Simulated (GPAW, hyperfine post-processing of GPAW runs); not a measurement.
# Reading the 13C spectrum of MnCO3 (Rhodochrosite)

Calculated values: DFT, revPBE+U, plane-wave PAW, GPAW setups, collinear spin, scalar-relativistic (GPAW), contact and point-dipole shifts scaled to 320 K with Θ = 0 K (a pure Curie law); spin-only moments, above the ordering temperature.

```xyz
10
Lattice="2.3865 1.3778 5.2140 -2.3865 1.3778 5.2140 0.0000 -2.7557 5.2140" Properties=species:S:1:pos:R:3 pbc="T T T"
Mn    0.0000    0.0000    7.8210
Mn    0.0000    0.0000    0.0000
O    -1.7402   -0.2584    6.5175
O     0.6463    1.6363    6.5175
O     1.0939   -1.3778    6.5175
O     1.7402    0.2584    9.1245
O    -0.6463   -1.6363    9.1245
O    -1.0939    1.3778    9.1245
C     0.0000    0.0000   11.7315
C     0.0000    0.0000    3.9105
```

13C MAS at 4.7 T (50.3 MHz), 30 kHz, 320 K; contact and dipolar shift alone, no orbital or quadrupolar part; lines under 1.5 % of the strongest are left out. Lines of the NMR spectrum (strongest = 100):

| position (ppm) | intensity |
| --- | --- |
| 5816.8 | 5.6 |
| 6412.8 | 15 |
| 7008.9 | 100 |
| 7605.0 | 24 |
| 8201.1 | 1.6 |

**Question.** Which lines are isotropic ones rather than spinning sidebands, and which C atoms give them?

Sidebands are spaced by 596 ppm (the spinning rate over the resonance of 50.3 MHz). An isotropic line need not be the tallest: it is the area-weighted centre of its own family of sidebands, and the one that stays put when the rate is changed. Isotropic shifts: 7009 ppm for atom 9 and the 1 atom equivalent to it (6 Mn through links of 120° (6)), reduced anisotropy -950 ppm.

Cost of the run (GPAW, SCF, revPBE+U, spin-polarised, MnCO3, 10 atoms, k-mesh 5×5×5, cutoff 500 eV): 71 s of wall time on 4 MPI ranks of Arm Neoverse V1, shared host.

[Logs are printed without paths, hosts, clocks, repeated set-up lines and the standing remarks that a program may print on its own settings, such as how far it seeks lower states.]

[Hosts, paths, dates, database ids (printed as entryN), source tags and the programs' standing remarks are cut or masked in the printed files.]
